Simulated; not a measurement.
# Phonon transport in ZnSiAs2 (I-42d)

Wanted: κ(T), lifetimes and mean free paths for ZnSiAs2. The starting cell is a computed one from a database.

Experimental results on record:
- thermal conductivity 14 W/m/K near room temperature (given in “Combining the AFLOW GIBBS and Elastic Libraries to efficiently and robustly screen thermo-mechanical properties of solids”, 2017, arXiv:1611.05714)

Method: DFT LDA, scalar-relativistic, plane waves, PAW; PAW set soft_1.

**1. The structure**

It takes space group I-42d (No. 122, tetragonal). The conventional cell has a = 5.607 Å, b = 5.607 Å, c = 10.939 Å, α = 90.00°, β = 90.00°, γ = 90.00°. Zn has 4 As at 2.45 Å nearest. Nearest to Si lie 4 As at 2.37 Å. Nearest to As lie 2 Si at 2.37 Å and 2 Zn at 2.45 Å. Farther neighbours are not listed.

**2. A first coarse run**

A cheap single point shows whether the cell is a metal or an insulator and how far it is from rest; that sets the k-mesh and the occupations of what follows.

input.yaml reads:

```yaml
crystal:
  lattice:
    - [-2.8034814401, 2.8034814401, 5.4693400406]
    - [2.8034814401, -2.8034814401, 5.4693400406]
    - [2.8034814401, 2.8034814401, -5.4693400406]
  atoms:
    - { symbol: Zn, position: [0.0, 0.0, 0.0] }
    - { symbol: Zn, position: [0.75, 0.25, 0.5] }
    - { symbol: Si, position: [0.5, 0.5, 0.0] }
    - { symbol: Si, position: [0.25, 0.75, 0.5] }
    - { symbol: As, position: [0.875, 0.86220828, 0.48720828] }
    - { symbol: As, position: [0.13779172, 0.625, 0.01279172] }
    - { symbol: As, position: [0.61220828, 0.125, 0.98720828] }
    - { symbol: As, position: [0.375, 0.38779172, 0.51279172] }
kpoints:
  mp_grid: { grid: [4, 4, 4] }
hamiltonian:
  xc: lda
  pseudopotentials: { kind: paw, paw: { folder: soft_1 }, xc_functional: pbe }
scf:
  occupations: { method: gaussian, width: 0.1 }
  lower_state_search: "off"
output:
  forces: true
  stress: true
  eigenvalues: true
```

Run with:

```console
dft run input.yaml --threads 18 --pin off --max-ram 92160MiB --backend cuda --events-out ev --progress --plain --runs-dir out
```

Numbers of over 12 decimals in the logs are rounded to 6 here.

What it wrote:

```text
Engine: dft, aarch64-unknown-linux-gnu
Pseudopotentials: kind: paw
Pseudopotential: Zn, paw, valence charge 12, recommended cutoff 420 eV (normal), soft_1/Zn.paw
Pseudopotential: Si, paw, valence charge 4, recommended cutoff 420 eV (normal), soft_1/Si.paw
Pseudopotential: As, paw, valence charge 15, recommended cutoff 420 eV (normal), soft_1/As.paw
Functional definition: SPW92
  exchange = slater_x
  correlation = pw_c
device memory: the entry about to start is reckoned to put 15.4 GiB on a device that reports 182.5 GiB free
GPU FFT provider: cuFFT
GPU libraries: cuBLAS 13.8.1, cuFFT 12.4.0, cuSOLVER 12.3.2
GPU matrix products: emulated (plane waves: as basis.precision tells), large ones in fixed point in workspaces of 1.00 GiB
Crystal: 8 atoms, lattice volume = 171.945 Å³
Basis set: ecut = 420 eV, 3387 PW (Γ)
Bands: 56, of which v1, the nominal top of the filled ones, is band 46 counted from 1 (45 counted from 0)
Symmetry: 8 space group operations
Space group: I-42d (ITA 122), of the structure as read, at distance tolerance 5.6e-5 Å
k-points: 13 of 64 (time reversal used)
Non-local potential: Zn, projectors of the file, l = 0: 2, l = 1: 2, l = 2: 3, l = 3: 1
Non-local potential: Si, projectors of the file, l = 0: 2, l = 1: 2, l = 2: 1
Non-local potential: As, projectors of the file, l = 0: 2, l = 1: 2, l = 2: 3, l = 3: 1
PAW form: soft (Blöchl's): semilocal exchange-correlation on the pseudo side does not see the compensation charge
PAW frozen core: Zn, regenerated for the run's functional, and the local potential with it (the file was generated under x = pbe(κ = 0.804, μ = 0.219515), c = pbe(β = 0.066725))
PAW frozen core: Si, regenerated for the run's functional, and the local potential with it (the file was generated under x = pbe(κ = 0.804, μ = 0.219515), c = pbe(β = 0.066725))
PAW frozen core: As, regenerated for the run's functional, and the local potential with it (the file was generated under x = pbe(κ = 0.804, μ = 0.219515), c = pbe(β = 0.066725))
PAW one-centre angular grid: Zn, 590 points (default); XC on 64 Gauss nodes
PAW one-centre angular grid: Si, 110 points (default); XC on 64 Gauss nodes
PAW one-centre angular grid: As, 590 points (default); XC on 64 Gauss nodes
Initial density: superposition of atomic densities (chi_scale 0.1, normalization cell, long waves kept (reshape's long-wave potential 0.02 eV rms))
Initial wavefunctions: pseudopotential atomic-orbital guess
GPU buffer pool allocated for 110592 grid points (all kernels)
GPU transforms: local potential and band sums: pruned to the plane-wave sphere, on 45×45×45
Functional: x = slater, c = lda
SCF iter   1: F=—  HF=-26806.510539 eV  |F-HF|=—  |Δ(HF+E_count)|=         —  Δρ=3.88e-2  dr2=2.09e0  ethr=3.10e-3  ⟨swp⟩=7.8  Hψ=3180  notcnv=0
preconditioner: auto → Resta (q_TF=auto, 2.458 Å⁻¹)  ε∞=5.2  [insulator: Δε(μ)=1.034 eV  Ē_g=10.016 eV  σ=0.100 eV  W_gap=1.00  n_scr=36 (ndim 8)  ℏωp=20.4 eV  f_vac=0.000  D(μ)=0.00/eV (n_scr^D=0)  ε∞_Penn≈5.2]
SCF iter   2: F=—  HF=-26806.095269 eV  |F-HF|=—  |Δ(HF+E_count)|=   4.15e-1  Δρ=2.02e-2  dr2=6.16e-1  ethr=2.27e-3  ⟨swp⟩=2.0  Hψ=1135  notcnv=0  defer=45
SCF iter   3: F=—  HF=-26806.011827 eV  |F-HF|=—  |Δ(HF+E_count)|=   8.34e-2  Δρ=1.39e-2  dr2=1.99e-1  ethr=6.70e-4  ⟨swp⟩=2.0  Hψ=1053  notcnv=0  defer=45
SCF iter   4: F=—  HF=-26805.912477 eV  |F-HF|=—  |Δ(HF+E_count)|=   9.94e-2  Δρ=3.15e-3  dr2=1.24e-2  ethr=2.16e-4  ⟨swp⟩=2.0  Hψ=1213  notcnv=0  defer=46
SCF iter   5: F=—  HF=-26805.912033 eV  |F-HF|=—  |Δ(HF+E_count)|=   4.44e-4  Δρ=4.15e-4  dr2=3.97e-4  ethr=1.35e-5  ⟨swp⟩=2.0  Hψ=952  notcnv=0  defer=33
automatic band count: iteration 5 solves 55 bands in place of 56: the levels show a gap, and the empty bands left out lie too high to hold charge; the band table lists the bands solved (type scf.n_extra_bands for more)
SCF iter   6: F=—  HF=-26805.912259 eV  |F-HF|=—  |Δ(HF+E_count)|=   2.26e-4  Δρ=2.34e-4  dr2=8.88e-5  ethr=4.32e-7  ⟨swp⟩=2.0  Hψ=1280  notcnv=0  defer=33
SCF iter   7: F=—  HF=-26805.912185 eV  |F-HF|=—  |Δ(HF+E_count)|=   7.39e-5  Δρ=9.30e-5  dr2=1.42e-5  ethr=9.65e-8  ⟨swp⟩=2.0  Hψ=1280  notcnv=0  defer=33
SCF iter   8: F=—  HF=-26805.912184 eV  |F-HF|=—  |Δ(HF+E_count)|=   8.27e-7  Δρ=2.25e-5  dr2=3.93e-7  ethr=1.54e-8  ⟨swp⟩=2.0  Hψ=1279  notcnv=0  defer=33
SCF iter   9: F=-26805.912185 eV  HF=-26805.912185 eV  |F-HF|=2.84e-8  |Δ(HF+E_count)|=   4.88e-7  Δρ=8.45e-6  dr2=8.09e-8  ethr=1.09e-10  ⟨swp⟩=11.8  Hψ=3523  notcnv=0
SCF 1 converged in 9 iterations: F = -26805.912185 eV  dr2 = 8.09e-8
  greatest PAW one-centre occupation: 0.999 electrons in one spin orbital (limit 2), on the As atom at site 7 (counted from 0), in its partial waves of l = 2
SCF converged after 9 iterations
Free energy (F): -26805.912185 eV
Harris-Foulkes:  -26805.912185 eV  (|F-HF|=2.84e-8)
Internal energy: -26805.912185 eV  (E = F + TS)
E sigma→0 (E₀):  -26805.912185 eV
Fermi energy:    7.842160 eV
--- Per-component energies (eV) ---
  E_band       = -1049.295107
  E_kinetic    = 771.234107
  E_local      = -13281.652008  (includes V_loc(G=0)·N_el)
  E_nonlocal   = 129.391357
  E_hartree    = 6573.994598
  E_xc         = -549.136202
  E_vxc        = -496.369794  (∫ρ·V_xc dr)
  E_paw        = -12347.842540  (= ΣΔE_a)
  E_vpaw       = -1319.905085  (= ΣTr[D̂ρ^β])
  E_aug_tail   = -0.000473  (compensation charges beyond the density's cutoff)
  E_ewald      = -8113.484890
  E_core_change = 11.583865  (= ΣΔE_core)
  E_smearing   = -0.000000  (= −TS)
  E_closure    = -0.000000  (closes the sum)
  Σ components = -26805.912185   (vs F -26805.912185, Δ=0.00e0)
--- Forces (eV/Å), atoms counted from 1 ---
  atom   1  Zn     0.00000000     0.00000000    -0.00000000
  atom   2  Zn     0.00000000    -0.00000000     0.00000000
  atom   3  Si     0.00000000     0.00000000     0.00000000
  atom   4  Si    -0.00000000     0.00000000     0.00000000
  atom   5  As     0.15661788     0.00000000    -0.00000000
  atom   6  As    -0.00000000    -0.15661788    -0.00000000
  atom   7  As    -0.00000000     0.15661788     0.00000000
  atom   8  As    -0.15661788    -0.00000000     0.00000000
  max |Σ_I F_I| component: 2.78e-17 eV/Å
--- Stress (GPa, compression-positive) ---
       -2.735930      -0.000000       0.000000
       -0.000000      -2.735930      -0.000000
        0.000000       0.000000      -2.648193
  P = ⅓ Tr σ = -2.7067 GPa (-27.067 kbar)
--- Band table (eV; the first three rows and the last of 13) ---
  k-point 0: bands = [... 42 lower, 4.9630, 7.2395, 7.2395, 7.3720, 8.3123, 8.4416, 9.0092, 10.3089, ... 5 higher]
  k-point 1: bands = [... 42 lower, 5.3394, 5.7388, 6.1358, 7.0379, 9.0850, 9.5227, 10.0077, 10.7427, ... 5 higher]
  k-point 2: bands = [... 42 lower, 6.2315, 6.2315, 6.7274, 6.7274, 8.4876, 8.4876, 10.0092, 10.0092, ... 5 higher]
  k-point 12: bands = [... 42 lower, 5.4370, 5.4370, 6.1688, 6.1688, 8.6109, 8.6109, 8.7941, 8.7941, ... 5 higher]
```

The job ended after 1.9 s (1 × NVIDIA GB200 with 18 threads of Arm Neoverse V2, shared host; peak memory 1.1 GiB; 3.8 s of CPU time).

In the SCF lines HF is the Harris–Foulkes energy and dr2 the Hartree energy of the density residual, in eV; the loop may stop once dr2 is under the threshold and the program's other checks hold. Hψ counts applications of the Hamiltonian.

Numbers from this step:

```yaml
pressure: -2.707 GPa
gap_on_the_k_mesh: 0.9403 eV
volume_per_atom: 21.49 Å³/atom
```

Force by atom:

| atom | x (eV/Å) | y (eV/Å) | z (eV/Å) | size |
| --- | --- | --- | --- | --- |
| Zn1 | 0.000 | 0.000 | 0.000 | 0.000 |
| Zn2 | 0.000 | 0.000 | 0.000 | 0.000 |
| Si3 | 0.000 | 0.000 | 0.000 | 0.000 |
| Si4 | 0.000 | 0.000 | 0.000 | 0.000 |
| As5 | 0.157 | 0.000 | 0.000 | 0.157 |
| As6 | 0.000 | -0.157 | 0.000 | 0.157 |
| As7 | 0.000 | 0.157 | 0.000 | 0.157 |
| As8 | -0.157 | 0.000 | 0.000 | 0.157 |

The start is under -2.7 GPa at this level and looks like an insulator or semiconductor on this mesh.

**3. Finding the static equilibrium**

The vibrations must be taken about the equilibrium of this functional, not about the starting cell, so the structure is relaxed.

input.yaml, as its differences from that of step 2:

```diff
@@ -15,3 +15,3 @@
 kpoints:
-  mp_grid: { grid: [4, 4, 4] }
+  mp_grid: { grid: [8, 8, 8] }
 hamiltonian:
@@ -20,3 +20,3 @@
 scf:
-  occupations: { method: gaussian, width: 0.1 }
+  occupations: { method: gaussian, width: 0.02 }
   lower_state_search: "off"
@@ -26 +26,6 @@
   eigenvalues: true
+relax:
+  adjacent_minimum: "off"
+  f_tol: 0.005
+  max_steps: 80
+  cell: { stress_tol: 0.05 }
```

What it wrote:

```text
[...]
Crystal: 8 atoms, lattice volume = 171.945 Å³
Basis set: ecut = 420 eV, 3387 PW (Γ)
Bands: 56, of which v1, the nominal top of the filled ones, is band 46 counted from 1 (45 counted from 0)
Symmetry: 8 space group operations
[...]
k-points: 59 of 512 (time reversal used)
[...]
SCF iter   1: F=—  HF=-26806.521412 eV  |F-HF|=—  |Δ(HF+E_count)|=         —  Δρ=3.87e-2  dr2=2.09e0  ethr=3.10e-3  ⟨swp⟩=8.9  Hψ=14845  notcnv=0
[...]
SCF iter   2: F=—  HF=-26806.108306 eV  |F-HF|=—  |Δ(HF+E_count)|=   4.13e-1  Δρ=2.01e-2  dr2=6.12e-1  ethr=2.27e-3  ⟨swp⟩=2.1  Hψ=5123  notcnv=0  defer=178
[...]
SCF iter   9: F=-26805.926076 eV  HF=-26805.926076 eV  |F-HF|=9.76e-9  |Δ(HF+E_count)|=   7.28e-7  Δρ=5.73e-6  dr2=3.42e-8  ethr=1.09e-10  ⟨swp⟩=12.3  Hψ=16781  notcnv=0
SCF 1 converged in 9 iterations: F = -26805.926076 eV  dr2 = 3.42e-8
[...]
relax step   1: F+E_penalty+E_count = -26805.92607562 eV  Δ(F+E_penalty+E_count) = +0.000e0 eV  max|allowed force component| = 1.664e-1 eV/Å  Δτ_max = 0.0000 Å  P = -2.669 GPa  Ω = 171.945 Å³  (9 SCF iters, dr2 threshold 1.00e-7 eV, accepted)
[...]
Crystal: 8 atoms, lattice volume = 166.916 Å³
Basis set: ecut = 420 eV, 3267 PW (Γ)
[...]
iter 1 solved again at ethr=5.74e-6 eV; its pass at ethr=3.10e-3 eV (dr2=5.28e-3 eV) is discarded
[...]
SCF iter   2: F=—  HF=-26805.986198 eV  |F-HF|=—  |Δ(HF+E_count)|=   1.06e-3  Δρ=1.04e-3  dr2=1.96e-3  ethr=5.74e-6  ⟨swp⟩=2.0  Hψ=5116  notcnv=0
[...]
SCF 2 converged in 6 iterations: F = -26805.985675 eV  dr2 = 7.76e-7
[...]
relax step   2: F+E_penalty+E_count = -26805.98567458 eV  Δ(F+E_penalty+E_count) = -5.960e-2 eV  max|allowed force component| = 4.074e-2 eV/Å  Δτ_max = 0.0159 Å  P = -0.582 GPa  Ω = 166.916 Å³  energy of the carried Pulay correction = +9.877e-4 eV  (6 SCF iters, dr2 threshold 8.00e-7 eV, accepted)
[...]
SCF 3 converged in 5 iterations: F = -26805.988966 eV  dr2 = 2.85e-7
[...]
relax step   3: F+E_penalty+E_count = -26805.98896576 eV  Δ(F+E_penalty+E_count) = -3.291e-3 eV  max|allowed force component| = 3.380e-3 eV/Å  Δτ_max = 0.0049 Å  P = +0.062 GPa  Ω = 165.534 Å³  energy of the carried Pulay correction = +1.264e-3 eV  (5 SCF iters, dr2 threshold 8.00e-7 eV, accepted)
[...]
relax step   4: F+E_penalty+E_count = -26805.98897338 eV  Δ(F+E_penalty+E_count) = -7.619e-6 eV  max|allowed force component| = 1.849e-4 eV/Å  Δτ_max = 0.0001 Å  P = +0.002 GPa  Ω = 165.655 Å³  energy of the carried Pulay correction = +1.240e-3 eV  (5 SCF iters, dr2 threshold 1.37e-8 eV, accepted)
[...]
SCF 5 converged in 6 iterations: F = -26805.987797 eV  dr2 = 6.74e-11
[...]
relax step   5: F+E_penalty+E_count = -26805.98779732 eV  Δ(F+E_penalty+E_count) = +1.176e-3 eV  max|allowed force component| = 3.121e-4 eV/Å  Δτ_max = 0.0000 Å  P = -0.001 GPa  Ω = 165.655 Å³  stress off target by 3.49e-3 GPa  SCF on the basis re-selected at this cell (its energy is not comparable with the rows above)  (6 SCF iters)
[...]
SCF converged after 6 iterations
Free energy (F): -26805.987797 eV
[...]
Internal energy: -26805.987797 eV  (E = F + TS)
E sigma→0 (E₀):  -26805.987797 eV
Fermi energy:    8.371848 eV
[...]
--- Forces (eV/Å), atoms counted from 1 ---
  atom   1  Zn     0.00000000     0.00000000     0.00000000
  atom   2  Zn     0.00000000    -0.00000000     0.00000000
  atom   3  Si     0.00000000     0.00000000     0.00000000
  atom   4  Si     0.00000000    -0.00000000     0.00000000
  atom   5  As     0.00031206     0.00000000     0.00000000
  atom   6  As    -0.00000000    -0.00031206     0.00000000
  atom   7  As     0.00000000     0.00031206     0.00000000
  atom   8  As    -0.00031206     0.00000000     0.00000000
  max |Σ_I F_I| component: 2.83e-17 eV/Å
--- Stress (GPa, compression-positive) ---
       -0.002931      -0.000000       0.000000
       -0.000000      -0.002931      -0.000000
        0.000000      -0.000000       0.003493
  P = ⅓ Tr σ = -0.0008 GPa (-0.008 kbar)
--- Band table (eV; the first three rows and the last of 59) ---
  k-point 0: bands = [... 42 lower, 5.3055, 7.7548, 7.7548, 7.8771, 8.8666, 9.0713, 9.4846, 10.8317, ... 6 higher]
  k-point 1: bands = [... 42 lower, 5.5121, 6.5509, 7.4298, 7.7017, 9.1795, 9.8360, 10.2809, 10.8135, ... 6 higher]
  k-point 2: bands = [... 42 lower, 5.7289, 6.1286, 6.5583, 7.5388, 9.5491, 10.1339, 10.5761, 11.3593, ... 6 higher]
  k-point 58: bands = [... 42 lower, 5.8732, 5.8732, 6.5650, 6.5650, 9.0181, 9.0181, 9.2288, 9.2288, ... 6 higher]
--- Relaxed structure (4 steps of the walk, 4 accepted, 1 SCFs on fresh bases) ---
  F+E_penalty+E_count = -26805.98779732 eV   max|allowed force component| = 3.121e-4 eV/Å   (the final SCF, on the basis selected at the relaxed cell)
  cell:  # Å, volume = 165.6546 Å³
    - [-2.765302, 2.765302, 5.415749]
    - [2.765302, -2.765302, 5.415749]
    - [2.765302, 2.765302, -5.415749]
  atoms:
    - { symbol: Zn, position: [0, 0, 1.1602026219729462e-19] }
    - { symbol: Zn, position: [0.75, 0.250000, 0.5] }
    - { symbol: Si, position: [0.5, 0.5, 1.1602026219729392e-19] }
    - { symbol: Si, position: [0.250000, 0.75, 0.5] }
    - { symbol: As, position: [0.875000, 0.865940, 0.490940] }
    - { symbol: As, position: [0.134060, 0.625, 0.0090599] }
    - { symbol: As, position: [0.615940, 0.125000, 0.990940] }
    - { symbol: As, position: [0.375, 0.384060, 0.509060] }
```

Run time: 6.8 s. Hardware: 1 × NVIDIA GB200 with 18 threads; peak memory 1.2 GiB.

Step by step:

| step | energy less that of the first step (eV) | largest force component (eV/Å) | pressure (GPa) | volume (Å³) |
| --- | --- | --- | --- | --- |
| 1 | 0.0000 | 0.1664 | -2.67 | 171.95 |
| 2 | -0.0596 | 0.0407 | -0.58 | 166.92 |
| 3 | -0.0629 | 0.0034 | 0.06 | 165.53 |
| 4 | -0.0629 | 0.0002 | 0.00 | 165.65 |
| 5 | -0.0617 | 0.0003 | 0.00 | 165.65 |

The log counts 1 steps on a newly chosen plane-wave basis, not all of them marked here; energy and pressure can jump at such steps.

Forces are held to the 8 operations that the run works with; a distortion that breaks them can't arise in this run.

| conventional cell, symmetrised | before | after | change |
| --- | --- | --- | --- |
| a (Å) | 5.607 | 5.531 | -1.4 % |
| b (Å) | 5.607 | 5.531 | -1.4 % |
| c (Å) | 10.939 | 10.831 | -1.0 % |
| volume (Å³/atom) | 21.49 | 20.71 | -3.7 % |

The atoms that moved most (Å, as changes of fractional coordinates times the final cell):

| atom | dx | dy | dz | length |
| --- | --- | --- | --- | --- |
| As6 | 0.000 | -0.021 | 0.000 | 0.021 |
| As5 | 0.021 | 0.000 | 0.000 | 0.021 |
| As8 | -0.021 | 0.000 | 0.000 | 0.021 |
| As7 | 0.000 | 0.021 | 0.000 | 0.021 |

Numbers from this step:

| Quantity | Value |
| --- | --- |
| pressure | -7.90e-4 GPa |
| gap on the k-mesh | 0.9895 eV |
| volume per atom | 20.71 Å³/atom |

The relaxation ends with a largest force component of 3.1e-4 eV/Å and a pressure of 0.00 GPa.

**4. Relaxing to small residual forces and stress**

The relaxation is repeated with tighter thresholds on force and stress, since phonons are sensitive to what is left; a change of mesh or smearing in the input moves the cell too.

input.yaml reads:

```yaml
crystal:
  lattice:
    - [-2.7653018273, 2.7653018273, 5.4157489942]
    - [2.7653018273, -2.7653018273, 5.4157489942]
    - [2.7653018273, 2.7653018273, -5.4157489942]
  atoms:
    - { symbol: Zn, position: [0.0, 0.0, 0.0] }
    - { symbol: Zn, position: [0.75, 0.25, 0.5] }
    - { symbol: Si, position: [0.5, 0.5, 0.0] }
    - { symbol: Si, position: [0.25, 0.75, 0.5] }
    - { symbol: As, position: [0.875, 0.8659400994, 0.4909400994] }
    - { symbol: As, position: [0.1340599006, 0.625, 0.0090599006] }
    - { symbol: As, position: [0.6159400994, 0.125, 0.9909400994] }
    - { symbol: As, position: [0.375, 0.3840599006, 0.5090599006] }
kpoints:
  mp_grid: { grid: [8, 8, 8] }
hamiltonian:
  xc: lda
  pseudopotentials: { kind: paw, paw: { folder: soft_1 }, xc_functional: pbe }
scf:
  occupations: { method: fixed }
  lower_state_search: "off"
output:
  forces: true
  stress: true
  eigenvalues: true
relax:
  adjacent_minimum: "off"
  f_tol: 0.001
  max_steps: 60
  cell: { stress_tol: 0.01 }
```

What it wrote:

```text
[...]
Crystal: 8 atoms, lattice volume = 165.655 Å³
Basis set: ecut = 420 eV, 3251 PW (Γ)
Bands: 56, of which v1, the nominal top of the filled ones, is band 46 counted from 1 (45 counted from 0)
Symmetry: 8 space group operations
[...]
k-points: 59 of 512 (time reversal used)
[...]
- [2.7653018273, 2.7653018273, -5.4157489942]
  atoms:
    - { symbol: Zn, position: [0.0, 0.0, 0.0] }
    - { symbol: Zn, position: [0.75, 0.25, 0.5] }
    - { symbol: Si, position: [0.5, 0.5, 0.0] }
    - { symbol: Si, position: [0.25, 0.75, 0.5] }
    - { symbol: As, position: [0.875, 0.8659400994, 0.490940] }
    - { symbol: As, position: [0.134060, 0.625, 0.0090599] }
    - { symbol: As, position: [0.6159400994, 0.125000, 0.9909400994] }
    - { symbol: As, position: [0.375000, 0.384060, 0.509060] }
[key lines of the parts left out:]
SCF converged after 7 iterations
Free energy (F): -26805.987797 eV
Fermi energy:    7.877072 eV
P = ⅓ Tr σ = -0.0008 GPa (-0.008 kbar)
```

The job ended after 2.9 s (1 × NVIDIA GB200 with 18 threads; peak memory 1.1 GiB).

Little changed from the start: no atom moved by 0.005 Å and no cell edge by 0.1 %.

This step gave:

| Item | Value |
| --- | --- |
| pressure | -7.92e-4 GPa |

The residual pressure is -7.9e-4 GPa, small enough for phonons.

**5. An input with a fault**

This input was changed on purpose, to see how the program answers.

input.yaml, the sections that differ from step 4:

```yaml
kpoints:
  mp_grid: { grid: [6, 6, 6] }
scf:
  occupations: { method: fixed }
  lower_state_search: "off"
  max_iter: 80
output:
  eigenvalues: true
phonons:
  supercell: [2, 2, 2]
  dielectric: false
  lattice_thermal_conductivity:
    qmesh: [9, 9, 9]
    temperatures: [300]
    isotope_mass_variance:
      - { species: As, variance: 0.0 }
      - { species: Si, variance: 0.0002007 }
      - { species: Zn, variance: 0.0005982 }
# crystal, hamiltonian: as in step 4
# relax: removed
```

What it wrote:

```text
Error: invalid value for `phonons.lattice_thermal_conductivity`: set without third_order — the Boltzmann solve scatters phonons through the third-order force constants, which that block's batch computes; add phonons.third_order (supercell and pair_cutoff), or remove lattice_thermal_conductivity
```

Run time: 0.03 s. Hardware: 18 threads; peak memory 0.035 GiB.

The program refused the input before any cycle.

The program's message: “Error: invalid value for `phonons.lattice_thermal_conductivity`: set without third_order — the Boltzmann solve scatters phonons through the third-order force constants, which that block's batch comput …”

The fault put into the input: a conductivity without third-order constants.

(Part 1 of 2 ends here.)

[Logs are printed without paths, hosts, clocks, repeated set-up lines and the standing remarks that a program may print on its own settings, such as how far it seeks lower states.]

[Hosts, paths, dates, database ids (printed as entryN), source tags and the programs' standing remarks are cut or masked in the printed files.]

[A step with changed settings may run another functional than the one named; its input shows which.]
